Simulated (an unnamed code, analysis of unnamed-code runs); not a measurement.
# BP (F-43m):H_P, thermodynamic levels from a 54-atom cell

Aim: at which Fermi levels does H_P in BP (F-43m) change its charge? The model is a cell of 54 host atoms with 1 P taken out and 1 H put in.

Calculated with the unnamed code; place-levels on PBE runs: charge-transition levels and formation energies with image-charge correction and potential alignment at the atomic sites; PAW set soft_1.

### 1. Starting point

The cell holds 54 atoms: 27 B, 26 P and 1 H. Its edges and angles: a = 9.648 Å, b = 9.648 Å, c = 9.648 Å, α = 60.0°, β = 60.0°, γ = 60.0°. It derives from BP (space group F-43m). Nearest the centre at fractional (0.250, 0.583, 0.583): H10 at 0.00 Å, B35 at 1.97 Å, B17 at 1.97 Å, B29 at 1.97 Å, B33 at 1.97 Å, P16 at 3.22 Å, P14 at 3.22 Å, P6 at 3.22 Å.

Coordinates:

```xyz
54
Lattice="0.0000 6.8221 6.8221 6.8221 0.0000 6.8221 6.8221 6.8221 0.0000" Properties=species:S:1:pos:R:3 pbc="T T T"
B     0.0000    0.0000    0.0000
P     3.4111    3.4111    3.4111
B     2.2740    2.2740    0.0000
P     5.6851    5.6851    3.4111
B     4.5481    4.5481    0.0000
P     7.9592    7.9592    3.4111
B     2.2740    0.0000    2.2740
P     5.6851    3.4111    5.6851
B     4.5481    2.2740    2.2740
H     7.9592    5.6851    5.6851
B     6.8221    4.5481    2.2740
P    10.2332    7.9592    5.6851
B     4.5481    0.0000    4.5481
P     7.9592    3.4111    7.9592
B     6.8221    2.2740    4.5481
P    10.2332    5.6851    7.9592
B     9.0962    4.5481    4.5481
P    12.5073    7.9592    7.9592
B     0.0000    2.2740    2.2740
P     3.4111    5.6851    5.6851
B     2.2740    4.5481    2.2740
P     5.6851    7.9592    5.6851
B     4.5481    6.8221    2.2740
P     7.9592   10.2332    5.6851
B     2.2740    2.2740    4.5481
P     5.6851    5.6851    7.9592
B     4.5481    4.5481    4.5481
P     7.9592    7.9592    7.9592
B     6.8221    6.8221    4.5481
P    10.2332   10.2332    7.9592
B     4.5481    2.2740    6.8221
P     7.9592    5.6851   10.2332
B     6.8221    4.5481    6.8221
P    10.2332    7.9592   10.2332
B     9.0962    6.8221    6.8221
P    12.5073   10.2332   10.2332
B     0.0000    4.5481    4.5481
P     3.4111    7.9592    7.9592
B     2.2740    6.8221    4.5481
P     5.6851   10.2332    7.9592
B     4.5481    9.0962    4.5481
P     7.9592   12.5073    7.9592
B     2.2740    4.5481    6.8221
P     5.6851    7.9592   10.2332
B     4.5481    6.8221    6.8221
P     7.9592   10.2332   10.2332
B     6.8221    9.0962    6.8221
P    10.2332   12.5073   10.2332
B     4.5481    4.5481    9.0962
P     7.9592    7.9592   12.5073
B     6.8221    6.8221    9.0962
P    10.2332   10.2332   12.5073
B     9.0962    9.0962    9.0962
P    12.5073   12.5073   12.5073
```

Screening for the image-charge correction: ε∞ = 9.31, ε0 = 9.42, computed on the host (DFPT, PBEsol, on the r2SCAN cell), and a cell off the functional's own equilibrium shifts the ionic part.

The cell's shortest repeat is 9.6 Å.

### 2. What was run first

Levels follow from differences of total energies between charge states, each relaxed by itself.

Each atom starts 0.05 Å or so off its site in a random direction: a symmetric start keeps its symmetry, and would miss off-centre moves and Jahn–Teller distortions. Forces are taken at the zone centre alone. The cell holds 1 electron fewer than the neutral one, with a uniform background that keeps it neutral on the whole. The electron count is odd, so at least one spin is unpaired; this run locks the moment at 1 μB.

The sampling was tested on the host first: at the k-points planned (1x1x1 Gamma-centred) its energy lies 0.311 eV an atom from the dense-mesh value, so the final energies take a denser sampling.

One of the inputs; charge, spin and start change from state to state.

qp1_M1.relax_smeared/input.yaml

```yaml
crystal:
  lattice:
    - [0.0, 2.27404919, 2.27404919]
    - [2.27404919, 0.0, 2.27404919]
    - [2.27404919, 2.27404919, 0.0]
  atoms:
    - { symbol: B, position: [0.0, 0.0, 0.0] }
    - { symbol: P, position: [0.75, 0.75, 0.75] }
  supercell: [3, 3, 3]
  defects: [{ substitution: { at: 9, symbol: H } }]
total_charge: 1
basis:
  ecutwfc: 420
  xc_grid: 2
hamiltonian:
  xc: pbe
  pseudopotentials: { kind: paw, paw: { folder: soft_1 } }
kpoints:
  mp_grid: { grid: [1, 1, 1] }
magnetization:
  spin_polarized: true
  initial_magnetization: 1
  spin_locking: { lock_magnetization: hard }
scf:
  occupations: { method: fermi_dirac, width: 0.01 }
  max_iter: 80
output:
  forces: true
  charged_corrections: { epsilon: 9.31, static_epsilon: 9.42 }
relax:
  f_tol: 0.01
  max_steps: 80
  random_displacement: { amplitude: 0.05, seed: 3558 }
checkpoint:
  write: "../qp1_M1.relax_smeared.run"
  compress: false
  write_wavefunctions: true
  write_every: 100000
```

Command:

```sh
$ dft run input.yaml --threads 4 --pin off --max-ram 7536MiB --backend cpu --events-out ev --progress --plain --runs-dir out
```

Defect states can disperse in a cell of this size, so the energy is taken again at a 2×2×2 shifted mesh, on the relaxed structure.

The run of this state that the levels use, under PBE:

qp1_M1.point/input.yaml

```yaml
crystal:
  checkpoint: "../qp1_M1.relax_smeared.run"
  host: checkpoint
total_charge: 1
basis:
  ecutwfc: 420
  xc_grid: 2
hamiltonian:
  xc: pbe
  pseudopotentials: { kind: paw, paw: { folder: soft_1 } }
kpoints:
  mp_grid: { grid: [2, 2, 2], shift: [0.5, 0.5, 0.5] }
magnetization:
  spin_polarized: true
  initial_magnetization: 1
  spin_locking: { lock_magnetization: hard }
scf:
  occupations: { method: fermi_dirac, width: 0.01 }
  max_iter: 80
output:
  forces: true
  eigenvalues: true
  charged_corrections:
    epsilon: 9.31
    static_epsilon: 9.42
    defect_position: [0.25, 0.583333, 0.583333]
  eigenstates: { localisation: true }
  populations: true
  efg: {}
checkpoint:
  read: "../qp1_M1.relax_smeared.run"
  write: "../qp1_M1.point.run"
  compress: false
  write_wavefunctions: false
  write_every: 100000
```

Relaxations under PBE at the zone centre alone; times on 4 threads of Arm Neoverse V1, shared host:

```csv
charge,moment (μB),occupations,outcome,steps,largest displacement against the far atoms (Å),time
0,0,fermi-dirac,converged,9,0.89,24 s
+1,1,fermi-dirac,converged,10,0.85,58 s
0,2,fermi-dirac,converged,18,0.83,2 min
```

Single points under PBE at a 2×2×2 shifted mesh; times on 4 threads of Arm Neoverse V1, shared host:

```csv
charge,moment (μB),occupations,outcome,time
0,0,fermi-dirac,converged,32 s
+1,1,fermi-dirac,converged,73 s
0,2,fermi-dirac,converged,80 s
```

Distances (Å) from H10 to the nearest atoms after relaxation with PBE:

```csv
charge,moment (μB),1.,2.,3.,4.,5.,6.
0,0,B 1.17,P 2.55,P 2.55,P 2.55,B 2.69,B 2.69
0,2,B 1.22,P 2.57,P 2.59,P 2.59,B 2.69,B 2.71
+1,1,B 1.22,P 2.57,P 2.57,P 2.58,B 2.69,B 2.69
```

### 3. Levels against the band edges, PBE

A charged cell interacts with its images and the background, and its potential has another zero than the host's. place-levels removes the first by a point-charge model, screened by the static dielectric constant since the ions have relaxed around the charge, and the second by comparing potentials at atoms far from the defect.

The host is a run of the defect-free crystal in the same cutoffs, grids and k-points, so that basis and sampling errors cancel in part in the differences. The host is run in a cell of 2 atoms on a matching mesh. Its band edges are searched through the zone by a band path, so the gap is smaller than, or equal to, that on the mesh. Chemical potentials are energies per atom of P (black phosphorus) and H (H2 molecule), run with the same functional and cutoff.

levels.point.yaml

```yaml
host:
  run: host.point.run
states: [q0.point.run, qp1_M1.point.run, q0_M2.point.run]
geometry_from:
  q0.point.run: q0.relax_smeared.run
  qp1_M1.point.run: qp1_M1.relax_smeared.run
  q0_M2.point.run: q0_M2.relax_smeared.run
chemical_potentials:
  P:
    energy: -755.672804
    dataset: "<sha256 of the dataset>"
  H:
    energy: -15.871965
    dataset: "<sha256 of the dataset>"
epsilon: 9.31
static_epsilon: 9.42
vertical:
  - { from: qp1_M1.point.run, to: qp1_M1.point_neutral.run }
```

Command:

```sh
$ dft place-levels levels.point.yaml -- --threads 4 --pin off --max-ram 7536MiB
```

Numbers of over 12 decimals in the logs are rounded to 6 here.

The log of the run:

```text
[... repeated set-up lines and file paths are left out, and long positions are rounded to six places ...]
(+1/0) 0.238 eV above the valence edge, 1.010 eV under the conduction edge
formation energy of charge +1: +4.414 eV with the Fermi level at the valence edge
formation energy of charge 0: +4.652 eV with the Fermi level at the valence edge
vertical +1 to 0: no energy, since no alignment is typed
  the change from vertical[0].from (qp1_M1.point.run) to vertical[0].to (qp1_M1.point_neutral.run): by its potential at epsilon 9.31 it stands at 0.273 0.654 0.607, with an rms radius of about 2.3 Å (1.5 0.9 1.5 Å across the planes of the cell's vectors); [...]
  edges by pbe, gap 1.248 eV; the host is sampled to repeats of 19.30 Å
  the defect's cells are sampled to repeats of 19.30 Å, like sampling
  charge +1: -23901.0446 eV with its correction of -0.189 eV, at epsilon 9.42, aligned at sites: -0.4456 eV, mean over 19 atomic sites at or beyond 4.82 Å from the defect at [0.2500, 0.5833, 0.5833], with -0.000000 for the charge's moments and without [...]
  charge 0: +0.000 eV for its dipole among its images, +0.125 omitted
  charge 0: states[2] (q0_M2.point.run) stands 0.497 eV higher, with a moment of 2.00 μB against 0.00
  of states[1] (qp1_M1.point.run): it parts from the run at its places by a charge that spreads by about 1.5 Å along one vector (1.4 Å or more is wide), by its potential at epsilon 9.31, taken for that of held ions (one typed too small widens it), where the [...]
  of states[0] (q0.point.run): the far atoms show a dipole or second moment of the defect's charge, for which the correction takes or leaves out 0.125 eV: further moments aren't read, and the relaxed atoms' own pattern can pass for one, so compare a larger [...]
  of states[2] (q0_M2.point.run): its moments are held at its close (magnetization.spin_locking), by a field of 0.261 eV a Bohr magneton, and its energy and levels are of the state that this holds: a run that lets them go can end lower; [...]
  of vertical[0].from (qp1_M1.point.run): its moments are held at its close (magnetization.spin_locking), by a field of 0.030 eV a Bohr magneton, and its energy and levels are of the state that this holds: a run that lets them go can end lower; [...]
```

Run time: 0.24 s. Hardware: 4 threads of Arm Neoverse V1, shared host.

Levels between the charges placed, in eV above the valence top:

```csv
,gap (eV),(+1/0)
PBE,1.25,0.24
```

Corrections by state:

```csv
charge,moment (μB),image terms and alignment (eV),band filling (eV),ε used,"over the lowest of its charge, as the program ranks them, band filling apart (eV)"
+1,1.0,-0.189,-,9.42,0.000
0,0.0,0.000,-,-,0.000
0,2.0,0.000,-,-,0.497
```

The charged structures listed were also run neutral, and place-levels reads from each pair, by the potential or the spins, how wide the charge is by which they differ; that can be the carrier of either run.

```csv
charge,rms radius (Å),spread where it is widest against the cell (Å),wide from (Å),reading
+1,2.3,1.45,1.36,wide
```

The neutral runs of these pairs need not share the spin of the lowest neutral state, and very wide values only mean spread over the cell.

From the program's caveats on the states, each cut to its opening words:

- charge +1 (1 μB): it parts from the run at its places by a charge that spreads by about 1.5 Å along one vector (1.4 Å or more is wide), by its potential at epsilon 9.31, taken [...]
- charge +1 (1 μB): its alignment with the host at atomic sites is doubtful: the mean over the far sites moves by -0.1633 eV from their farther parts to their nearer, more than [...]
- charge +1 (1 μB): the host's ions (past the first shell or, of a walk that freed a part, those that it held) aren't shown at rest: they stand up to 0.022 Å off their sites, 1.46 [...]
- charge +1 (1 μB): its moments are held at its close (magnetization.spin_locking), by a field of 0.030 eV a Bohr magneton, and its energy and levels are of the state that this [...]
- charge 0: the far atoms show a dipole or second moment of the defect's charge, for which the correction takes or leaves out 0.125 eV: further moments aren't read, and [...]
- charge 0 (2 μB): its moments are held at its close (magnetization.spin_locking), by a field of 0.261 eV a Bohr magneton, and its energy and levels are of the state that this [...]

Chemical potentials of the elements' reference phases, run alike. Formation energies (elemental references), with the Fermi level at the valence top and at the conduction bottom (gap 1.25 eV):

```csv
charge,at valence top (eV),at conduction bottom (eV),correction included (eV)
+1,4.41,5.66,-0.19
0,4.65,4.65,0.00
```

```tsv
Fermi level (eV)	lowest formation energy (eV)
0.00	4.41
0.11	4.53
0.23	4.64
0.34	4.65
0.45	4.65
0.57	4.65
0.68	4.65
0.79	4.65
0.91	4.65
1.02	4.65
1.13	4.65
1.25	4.65
```

### 4. Outcome

- gap of the host: 1.25 eV (PBE)
- level (plus 1/0): 0.24 eV above the valence top
- lowest of the charges placed, just above the valence top (0.02 eV): +1
- lowest of the charges placed, just below the conduction bottom (0.02 eV): 0
- lowest formation energy at mid-gap of the charges run, elemental references: 4.65 eV

Of the charges placed (0 and +1), the lowest changes at 0.24 eV (+1/0) above the valence top, in a gap of 1.25 eV. Charges above +1 and below 0 were not placed, so these runs say nothing of levels that involve them. States placed: +1 at 1 μB; 0 at 0 μB and 2 μB. Other spin states or structures, where not listed, weren't placed. At charge 0 and +1 the atom put in ends up to 0.9 Å from its starting place, so the name tells the start alone and the levels can join different sites. H is taken at its element; compounds, which aren't counted here, bound the chemical potentials and would shift these formation energies. The program doubts the alignment of potentials for at least one state, a sign that the cell is small. What this leaves open: PBE makes the gap too small and tends to spread out bound carriers; force components of up to 0.49 eV/Å remain in a run at the final settings.

[Logs are printed without paths, hosts, clocks, repeated set-up lines and the standing remarks that a program may print on its own settings, such as how far it seeks lower states.]

[Hosts, paths, dates, database ids (printed as entryN), source tags and the programs' standing remarks are cut or masked in the printed files.]

[Where a table of states has a column of steps, it counts the stored structures, which are thinned; the runs took as many ionic steps or more.]

[A defect's name tells the site on which it was built; relaxed atoms can leave that site.]

[For some hosts the program warned that the k-mesh of the response run may be too coarse for force constants and the static dielectric constant; such warnings are not shown here.]
